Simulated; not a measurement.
## BP (F-43m): V_B-Se_P, q = 0

One charge state (0) of a complex in BP (F-43m), run in a cell of 54 host atoms with 1 site emptied and Se put on another atom's site.

Main program and level: unnamed code; plane-wave PAW DFT, r2SCAN; relaxation and single points of a defect supercell.

## Step 1: The structure

The cell holds 53 atoms: 26 B, 26 P and 1 Se. Its edges and angles: a = 9.623 Å, b = 9.623 Å, c = 9.623 Å, α = 60.0°, β = 60.0°, γ = 60.0°. It derives from BP (space group F-43m). Nearest the centre at fractional (0.625, 0.292, 0.625): Se22 at 0.98 Å, P24 at 2.47 Å, P40 at 2.47 Å, P28 at 2.47 Å, B41 at 2.47 Å, B45 at 2.47 Å, B29 at 2.47 Å, B5 at 3.35 Å.

The host's dielectric constants go in as inputs: 9.31 for the electrons alone, 9.42 with the ions, computed on the host (DFPT, PBEsol, on the r2SCAN cell), and a cell off the functional's own equilibrium shifts the ionic part.

The cell's shortest repeat is 9.6 Å.

## Step 2: Relaxing the atoms, r2SCAN

Random displacements of about 0.05 Å break the site symmetry at the start, so that the relaxation can reach a distorted minimum if there is one. Forces are taken on a 2×2×2 shifted mesh.

File q0.relax/input.yaml:

```yaml
crystal:
  lattice:
    - [0.0, 6.80455623, 6.80455623]
    - [6.80455623, 0.0, 6.80455623]
    - [6.80455623, 6.80455623, 0.0]
  atoms:
    - { symbol: B, position: [0.0, 0.0, 0.0] }
    - { symbol: P, position: [0.25, 0.25, 0.25] }
    - { symbol: B, position: [0.0, 0.0, 0.33333333] }
    - { symbol: P, position: [0.25, 0.25, 0.58333333] }
    - { symbol: B, position: [0.0, 0.0, 0.66666667] }
    - { symbol: P, position: [0.25, 0.25, 0.91666667] }
    - { symbol: B, position: [0.0, 0.33333333, 0.0] }
    - { symbol: P, position: [0.25, 0.58333333, 0.25] }
    - { symbol: B, position: [0.0, 0.33333333, 0.33333333] }
    - { symbol: P, position: [0.25, 0.58333333, 0.58333333] }
    - { symbol: B, position: [0.0, 0.33333333, 0.66666667] }
    - { symbol: P, position: [0.25, 0.58333333, 0.91666667] }
    - { symbol: B, position: [0.0, 0.66666667, 0.0] }
    - { symbol: P, position: [0.25, 0.91666667, 0.25] }
    - { symbol: B, position: [0.0, 0.66666667, 0.33333333] }
    - { symbol: P, position: [0.25, 0.91666667, 0.58333333] }
    - { symbol: B, position: [0.0, 0.66666667, 0.66666667] }
    - { symbol: P, position: [0.25, 0.91666667, 0.91666667] }
    - { symbol: B, position: [0.33333333, 0.0, 0.0] }
    - { symbol: P, position: [0.58333333, 0.25, 0.25] }
    - { symbol: B, position: [0.33333333, 0.0, 0.33333333] }
    - { symbol: Se, position: [0.58333333, 0.25, 0.58333333] }
    - { symbol: B, position: [0.33333333, 0.0, 0.66666667] }
    - { symbol: P, position: [0.58333333, 0.25, 0.91666667] }
    - { symbol: B, position: [0.33333333, 0.33333333, 0.0] }
    - { symbol: P, position: [0.58333333, 0.58333333, 0.25] }
    - { symbol: B, position: [0.33333333, 0.33333333, 0.33333333] }
    - { symbol: P, position: [0.58333333, 0.58333333, 0.58333333] }
    - { symbol: B, position: [0.33333333, 0.33333333, 0.66666667] }
    - { symbol: P, position: [0.58333333, 0.58333333, 0.91666667] }
    - { symbol: B, position: [0.33333333, 0.66666667, 0.0] }
    - { symbol: P, position: [0.58333333, 0.91666667, 0.25] }
    - { symbol: B, position: [0.33333333, 0.66666667, 0.33333333] }
    - { symbol: P, position: [0.58333333, 0.91666667, 0.58333333] }
    - { symbol: B, position: [0.33333333, 0.66666667, 0.66666667] }
    - { symbol: P, position: [0.58333333, 0.91666667, 0.91666667] }
    - { symbol: B, position: [0.66666667, 0.0, 0.0] }
    - { symbol: P, position: [0.91666667, 0.25, 0.25] }
    - { symbol: B, position: [0.66666667, 0.0, 0.33333333] }
    - { symbol: P, position: [0.91666667, 0.25, 0.58333333] }
    - { symbol: B, position: [0.66666667, 0.0, 0.66666667] }
    - { symbol: P, position: [0.91666667, 0.25, 0.91666667] }
    - { symbol: B, position: [0.66666667, 0.33333333, 0.0] }
    - { symbol: P, position: [0.91666667, 0.58333333, 0.25] }
    - { symbol: B, position: [0.66666667, 0.33333333, 0.33333333] }
    - { symbol: P, position: [0.91666667, 0.58333333, 0.58333333] }
    - { symbol: P, position: [0.91666667, 0.58333333, 0.91666667] }
    - { symbol: B, position: [0.66666667, 0.66666667, 0.0] }
    - { symbol: P, position: [0.91666667, 0.91666667, 0.25] }
    - { symbol: B, position: [0.66666667, 0.66666667, 0.33333333] }
    - { symbol: P, position: [0.91666667, 0.91666667, 0.58333333] }
    - { symbol: B, position: [0.66666667, 0.66666667, 0.66666667] }
    - { symbol: P, position: [0.91666667, 0.91666667, 0.91666667] }
  host:
    repeats: [3, 3, 3]
    atoms:
      - { symbol: B, position: [0.0, 0.0, 0.0] }
      - { symbol: P, position: [0.75, 0.75, 0.75] }
basis:
  ecutwfc: 500
  xc_grid: 2
hamiltonian:
  xc: r2scan
  pseudopotentials: { kind: paw, paw: { folder: soft_1 } }
kpoints:
  mp_grid: { grid: [2, 2, 2], shift: [0.5, 0.5, 0.5] }
scf:
  occupations: { method: fixed }
  max_iter: 80
output:
  forces: true
  charged_corrections:
    epsilon: 9.31
    static_epsilon: 9.42
    defect_position: [0.625, 0.291667, 0.625]
relax:
  f_tol: 0.02
  max_steps: 80
  random_displacement: { amplitude: 0.05, seed: 3711 }
checkpoint:
  write: "../q0.relax.run"
  compress: false
  write_wavefunctions: true
  write_every: 100000
```

Launch:

```console
$ dft run input.yaml --threads 4 --pin off --max-ram 7536MiB --backend cpu --events-out ev --progress --plain --runs-dir out
```

Numbers of over 12 decimals in the logs are rounded to 6 here.

The log of the run:

```text
[... repeated set-up lines and file paths are left out, and long positions are rounded to six places ...]
Engine: dft, aarch64-unknown-linux-gnu
Pseudopotentials: kind: paw
Pseudopotential: B, paw, valence charge 3, recommended cutoff 500 eV (meta_gga), soft_1/B.paw
Pseudopotential: P, paw, valence charge 5, recommended cutoff 500 eV (meta_gga), soft_1/P.paw
Pseudopotential: Se, paw, valence charge 16, recommended cutoff 500 eV (meta_gga), soft_1/Se.paw
Functional definition: r2SCAN
  parameter k0 = 0.174
  parameter k1 = 0.065
  parameter a1 = 4.9479
  exchange = r2scan_x(k0 = k0, k1 = k1, a1 = a1)
  correlation = r2scan_c
Crystal: 53 atoms, lattice volume = 630.129 Å³
Basis set: ecut = 500 eV, 16049 PW (Γ), exchange–correlation on 144×144×144 points (8 copies of the dense FFT grid, shifted against one another)
Bands: 165, of which v1, the nominal top of the filled ones, is band 112 counted from 1 (111 counted from 0)
Symmetry: 1 space group operations
k-points: 4 of 8 (time reversal used)
Non-local potential: B, projectors of the file, l = 0: 2, l = 1: 2, l = 2: 1
Non-local potential: P, projectors of the file, l = 0: 2, l = 1: 2, l = 2: 1
Non-local potential: Se, projectors of the file, l = 0: 2, l = 1: 2, l = 2: 3, l = 3: 1
PAW form: soft (Blöchl's): semilocal exchange-correlation on the pseudo side does not see the compensation charge
PAW frozen core: B, regenerated for the run's functional (the file was generated under x = pbe(κ = 0.804, μ = 0.219515), c = pbe(β = 0.066725))
PAW frozen core: P, regenerated for the run's functional (the file was generated under x = pbe(κ = 0.804, μ = 0.219515), c = pbe(β = 0.066725))
PAW frozen core: Se, regenerated for the run's functional (the file was generated under x = pbe(κ = 0.804, μ = 0.219515), c = pbe(β = 0.066725))
PAW one-centre angular grid: B, 302 points (default); XC on 223 of its mesh's 2233 points in the sphere
PAW one-centre angular grid: P, 302 points (default); XC on 160 Gauss nodes
PAW one-centre angular grid: Se, 590 points (default); XC on 160 Gauss nodes
Initial density: superposition of atomic densities (chi_scale 0.1, normalization cell, long waves kept (reshape's long-wave potential 0.21 eV rms))
Initial wavefunctions: pseudopotential atomic-orbital guess
Functional: x = r2scan, c = r2scan; τ floored in thin density (d = 2e-4 eV/Å³)
SCF iter   1: F=—  HF=-29319.343274 eV  |F-HF|=—  |Δ(HF+E_count)|=         —  Δρ=8.58e-2  dr2=5.70e1  dr2_τ=5.63e0  ethr=3.10e-3  ⟨swp⟩=5.0  Hψ=2336  notcnv=0  defer=199
preconditioner: auto → Resta (q_TF=auto, 2.296 Å⁻¹)  ε∞=4.5  [insulator: Δε(μ)=0.080 eV  Ē_g=11.595 eV  n_scr=136 (ndim 8)  ℏωp=21.6 eV  f_vac=0.000  ε∞_Penn≈4.5]
[...]
SCF 1 converged in 27 iterations: F = -29307.166275 eV  dr2 = 6.24e-6
[...]
relax step   1: F+E_penalty+E_count = -29307.16627501 eV  Δ(F+E_penalty+E_count) = +0.000e0 eV  max|allowed force component| = 1.719e0 eV/Å  Δτ_max = 0.0000 Å  (27 SCF iters, dr2 threshold 1.00e-5 eV, accepted)
[...]
SCF 2 converged in 23 iterations: F = -29308.557753 eV  dr2 = 4.23e-5
relax step   2: F+E_penalty+E_count = -29308.55775258 eV  Δ(F+E_penalty+E_count) = -1.391e0 eV  max|allowed force component| = 9.615e-1 eV/Å  Δτ_max = 0.0810 Å  (23 SCF iters, dr2 threshold 1.00e-4 eV, accepted)
[...]
Step failed. What follows is not a result of the run: it is the report of the last solve that finished, which converged after 23 SCF iterations.
Free energy (F): -29308.557753 eV
Harris-Foulkes:  -29308.557786 eV  (|F-HF|=3.30e-5)
Internal energy: -29308.557753 eV  (E = F + TS)
E sigma→0 (E₀):  -29308.557753 eV
Fermi energy:    9.979799 eV
--- Per-component energies (eV) ---
  E_band       = 102.123782
  E_kinetic    = 3245.921410
  E_local      = -4889.551613  (includes V_loc(G=0)·N_el)
  E_nonlocal   = 658.359599
  E_hartree    = 2174.360617
  E_xc         = -2718.471013
  E_vxc        = -2929.193469  (∫ρ·V_xc dr)
  E_paw        = -18927.959743  (= ΣΔE_a)
  E_vpaw       = -465.557919  (= ΣTr[D̂ρ^β])
  E_aug_tail   = 0.000003  (compensation charges beyond the density's cutoff)
  E_vtau       = 133.423571  (kinetic-family band-sum trace: ∫τ·v_τ [+ j·A + Jᵃ·Aᵃ] dr)
  E_ewald      = -8846.610857
  E_core_change = -4.606156  (= ΣΔE_core)
  E_smearing   = -0.000000  (= −TS)
  E_closure    = 0.000000  (closes the sum)
  Σ components = -29308.557753   (vs F -29308.557753, Δ=0.00e0)
--- Forces (eV/Å), atoms counted from 1 ---
  atom   1  B     -0.45304387     0.44015616    -0.56872449
  atom   2  P     -0.39915797     0.10480420     0.10644408
  [... 2 atoms left out ...]
  atom   5  B      0.12334421    -0.36210373     0.05306259
  [... 16 atoms left out ...]
  atom  22  Se     0.52485929     0.68809125     0.04255747
  [... 1 atom left out ...]
  atom  24  P      0.44434337    -0.14109056     0.23722726
  [... 3 atoms left out ...]
  atom  28  P     -0.28983974    -0.24447637    -0.00598728
  atom  29  B      0.49948263    -0.34149471    -0.53564274
  [... 7 atoms left out ...]
  atom  37  B     -0.19309060    -0.03418251    -0.21729691
  [... 2 atoms left out ...]
  atom  40  P     -0.07247643     0.22096343     0.27660977
  atom  41  B     -0.32081207     0.25967946    -0.45236791
  [... 3 atoms left out ...]
  atom  45  B     -0.85395901    -0.39393046     0.78399675
  [... 5 atoms left out ...]
  atom  51  P      0.43280593     0.27757676    -0.31659298
  [... 2 atoms left out ...]
  max |Σ_I F_I| component: 2.40e-3 eV/Å
--- Band table (eV) ---
  k-point 0: bands = ["-40.1050", "-40.1035", "-39.9995", "-39.9979", [... 157 left out ...] "15.3673", "15.3972", "15.6742", "15.8714"]
  k-point 1: bands = ["-40.1050", "-40.1035", "-39.9995", "-39.9979", [... 157 left out ...] "15.7840", "15.8180", "15.8732", "15.9734"]
  [... further k-points left out ...]
End of that report.
Error: did not converge after 80 iterations: dr2 = 1.63e-1 (threshold 5.78e-5), under the density mixer `msr1`, which `scf.mixing.algorithm: auto` chose by the deck's other keys (type `scf.mixing.algorithm: msr1` to keep it); [...]
```

It took 4 min on 4 threads of Arm Neoverse V1, shared host; peak memory 2.6 GiB.

The run stopped without converging, so none of its numbers is a property of the system.

The program's message: “Error: did not converge after 80 iterations: dr2 = 1.63e-1 (threshold 5.78e-5), under the density mixer `msr1`, which `scf.mixing.algorithm: auto` chose by the deck's other keys (type `scf.mixing.algo …”

## Step 3: Geometry

Random displacements of about 0.05 Å break the site symmetry at the start, so that the relaxation can reach a distorted minimum if there is one. Forces are taken on a 2×2×2 shifted mesh.

The mend: a small smearing, so that levels that cross can share an electron.

q0.relax_smeared/input.yaml, as its differences from q0.relax/input.yaml of step 2:

```diff
@@ -73,3 +73,3 @@
 scf:
-  occupations: { method: fixed }
+  occupations: { method: fermi_dirac, width: 0.01 }
   max_iter: 80
@@ -86,3 +86,3 @@
 checkpoint:
-  write: "../q0.relax.run"
+  write: "../q0.relax_smeared.run"
   compress: false
```

The log of the run:

```text
[...]
Crystal: 53 atoms, lattice volume = 630.129 Å³
Basis set: ecut = 500 eV, 16049 PW (Γ), exchange–correlation on 144×144×144 points (8 copies of the dense FFT grid, shifted against one another)
Bands: 165, of which v1, the nominal top of the filled ones, is band 112 counted from 1 (111 counted from 0)
Symmetry: 1 space group operations
k-points: 4 of 8 (time reversal used)
[...]
SCF iter   1: F=—  HF=-29319.444999 eV  |F-HF|=—  |Δ(HF+E_count)|=         —  Δρ=8.58e-2  dr2=5.68e1  dr2_τ=5.63e0  ethr=3.10e-3  ⟨swp⟩=7.0  Hψ=3321  notcnv=0  defer=58
[...]
SCF iter   8: F=-29307.293067 eV  HF=-29307.293067 eV  |F-HF|=3.92e-7  |Δ(HF+E_count)|=   1.45e-5  Δρ=1.69e-5  dr2=1.90e-6  dr2_τ=9.72e-8  ethr=4.46e-9  ⟨swp⟩=5.0  Hψ=2187  notcnv=0
SCF 1 converged in 8 iterations: F = -29307.293067 eV  dr2 = 1.90e-6
[...]
relax step   1: F+E_penalty+E_count = -29307.29306705 eV  Δ(F+E_penalty+E_count) = +0.000e0 eV  max|allowed force component| = 1.720e0 eV/Å  Δτ_max = 0.0000 Å  (8 SCF iters, dr2 threshold 1.00e-5 eV, accepted)
[... the SCF cycles and remarks between the steps are left out from here to the last step ...]
relax step   2: F+E_penalty+E_count = -29308.66790203 eV  Δ(F+E_penalty+E_count) = -1.375e0 eV  max|allowed force component| = 9.584e-1 eV/Å  Δτ_max = 0.0777 Å  (5 SCF iters, dr2 threshold 1.00e-4 eV, accepted)
relax step   3: F+E_penalty+E_count = -29308.99623032 eV  Δ(F+E_penalty+E_count) = -3.283e-1 eV  max|allowed force component| = 1.213e-1 eV/Å  Δτ_max = 0.0658 Å  (5 SCF iters, dr2 threshold 5.74e-5 eV, accepted)
relax step   4: F+E_penalty+E_count = -29308.99767315 eV  Δ(F+E_penalty+E_count) = -1.443e-3 eV  max|allowed force component| = 1.778e-1 eV/Å  Δτ_max = 0.0338 Å  (7 SCF iters, dr2 threshold 9.19e-7 eV, accepted)
relax step   5: F+E_penalty+E_count = -29309.00245331 eV  Δ(F+E_penalty+E_count) = -4.780e-3 eV  max|allowed force component| = 2.525e-2 eV/Å  Δτ_max = 0.0155 Å  (5 SCF iters, dr2 threshold 1.98e-6 eV, accepted)
SCF iter   1: F=—  HF=-29309.002920 eV  |F-HF|=—  |Δ(HF+E_count)|=         —  Δρ=2.73e-4  dr2=8.62e-4  dr2_τ=8.17e-5  ethr=5.77e-7  ⟨swp⟩=5.0  Hψ=1549  notcnv=0  defer=175
[...]
SCF iter   6: F=-29309.002692 eV  HF=-29309.002692 eV  |F-HF|=7.39e-8  |Δ(HF+E_count)|=  1.75e-10  Δρ=2.44e-6  dr2=9.95e-8  dr2_τ=2.07e-9  ethr=4.46e-11  ⟨swp⟩=5.0  Hψ=2049  notcnv=0
SCF 6 converged in 6 iterations: F = -29309.002692 eV  dr2 = 9.95e-8
relax step   6: F+E_penalty+E_count = -29309.00269220 eV  Δ(F+E_penalty+E_count) = -2.389e-4 eV  max|allowed force component| = 1.707e-2 eV/Å  Δτ_max = 0.0036 Å  (6 SCF iters, accepted)
NSCF: frozen V_eff on 4 k-points
the band table was solved once a step of the walk had ended and its energy, with any forces and stress, was formed, with the checks that follow a solve (3625 applications of the Hamiltonian). They found nothing against the state; [...]
[...]
SCF iter   2: F=-29309.002692 eV  HF=-29309.002692 eV  |F-HF|=9.19e-9  |Δ(HF+E_count)|=   6.22e-9  Δρ=1.07e-6  dr2=1.58e-8  dr2_τ=8.88e-10  ethr=4.44e-11  ⟨swp⟩=5.0  Hψ=1753  notcnv=0
SCF 7 converged in 2 iterations: F = -29309.002692 eV  dr2 = 1.58e-8
[...]
SCF converged after 2 iterations
Free energy (F): -29309.002692 eV
[...]
Internal energy: -29308.995989 eV  (E = F + TS)
E sigma→0 (E₀):  -29308.999341 eV
Entropy (-TS):   -0.006703 eV (-0.126 meV/atom)
Fermi energy:    9.784948 eV
[...]
--- Forces (eV/Å), atoms counted from 1 ---
  atom   1  B      0.00020430     0.00054644    -0.00101120
  atom   2  P     -0.00290273    -0.01157588     0.00156728
  [... 2 atoms left out ...]
  atom   5  B      0.00042329     0.00063211     0.00680608
  [... 16 atoms left out ...]
  atom  22  Se     0.00606580     0.00335221     0.00702950
  [... 1 atom left out ...]
  atom  24  P      0.01272489    -0.01719687     0.00597020
  [... 3 atoms left out ...]
  atom  28  P      0.01051036     0.00388773    -0.01550390
  atom  29  B     -0.00168694     0.00351172     0.00320095
  [... 7 atoms left out ...]
  atom  37  B     -0.01579607    -0.00415309     0.00608570
  [... 2 atoms left out ...]
  atom  40  P     -0.01020941    -0.00520889    -0.00359902
  atom  41  B     -0.00058704    -0.00168109     0.00225031
  [... 3 atoms left out ...]
  atom  45  B     -0.00044118     0.00321435    -0.00104257
  [... 5 atoms left out ...]
  atom  51  P      0.00240923     0.00010561     0.00056793
  [... 2 atoms left out ...]
  max |Σ_I F_I| component: 2.97e-3 eV/Å
--- Band table (eV) ---
[...]
[... further k-points left out ...]
--- Relaxed structure (6 steps of the walk, 6 accepted, 0 SCFs on fresh bases) ---
  F+E_penalty+E_count = -29309.00269220 eV   max|allowed force component| = 1.707e-2 eV/Å
  atoms:
    - { symbol: B, position: [0.000424, -0.000116, -0.000440] }
    - { symbol: P, position: [0.250531, 0.249305, 0.250026] }
    [... 2 atoms left out ...]
    - { symbol: B, position: [-0.002619, 0.002092, 0.667211] }
    [... 16 atoms left out ...]
    - { symbol: Se, position: [0.587672, 0.254321, 0.587552] }
    [... 1 atom left out ...]
    - { symbol: P, position: [0.586558, 0.248405, 0.918448] }
    [... 3 atoms left out ...]
    - { symbol: P, position: [0.586545, 0.585234, 0.581634] }
    - { symbol: B, position: [0.326007, 0.334316, 0.667508] }
    [... 7 atoms left out ...]
    - { symbol: B, position: [0.667320, 0.000465, -0.000951] }
    [... 2 atoms left out ...]
    - { symbol: P, position: [0.917711, 0.251898, 0.585126] }
    - { symbol: B, position: [0.667881, -0.007397, 0.667635] }
    [... 3 atoms left out ...]
    - { symbol: B, position: [0.667874, 0.334433, 0.325810] }
    [... 5 atoms left out ...]
    - { symbol: P, position: [0.917301, 0.916610, 0.582951] }
    [... 2 atoms left out ...]
```

Run time: 2.9 min. Hardware: 4 threads; peak memory 3.1 GiB; 11 min of CPU time.

The steps of the relaxation:

```tsv
step	energy less that of the first step (eV)	largest force component (eV/Å)
1	0.0000	1.7196
2	-1.3748	0.9584
3	-1.7032	0.1212
4	-1.7046	0.1778
5	-1.7094	0.0253
6	-1.7096	0.0171
```

The atoms that moved most (Å, from the sites as typed, ahead of the random displacement, the mean shift of all atoms taken out):

```tsv
atom	dx	dy	dz	length
Se22	0.062	0.057	0.057	0.102
B29	0.017	-0.045	-0.045	0.066
B41	-0.040	0.014	-0.044	0.061
B45	-0.040	-0.044	0.014	0.061
P40	0.029	0.018	0.018	0.039
P24	0.005	0.033	0.009	0.035
P28	0.006	0.009	0.033	0.035
B9	0.022	-0.006	-0.015	0.027
```

The largest force component ends at 0.0171 eV/Å, within the tolerance of 0.02 eV/Å. The energy fell by 1.71 eV, counted from the randomly displaced start.

The atoms nearest to the centre after the run:

```tsv
atom	distance (Å)
Se22	0.881
P40	2.493
P24	2.494
P28	2.494
B41	2.534
B29	2.535
B45	2.535
B25	3.324
B35	3.325
B5	3.333
B9	3.334
B37	3.349
B50	3.350
P6	3.353
P10	3.354
P51	3.357
```

[end of part 1 of 2]

[Logs are printed without paths, hosts, clocks, repeated set-up lines and the standing remarks that a program may print on its own settings, such as how far it seeks lower states.]

[Hosts, paths, dates, database ids (printed as entryN), source tags and the programs' standing remarks are cut or masked in the printed files.]

[A defect's name tells the site on which it was built; relaxed atoms can leave that site.]

[For some hosts the program warned that the k-mesh of the response run may be too coarse for force constants and the static dielectric constant; such warnings are not shown here.]
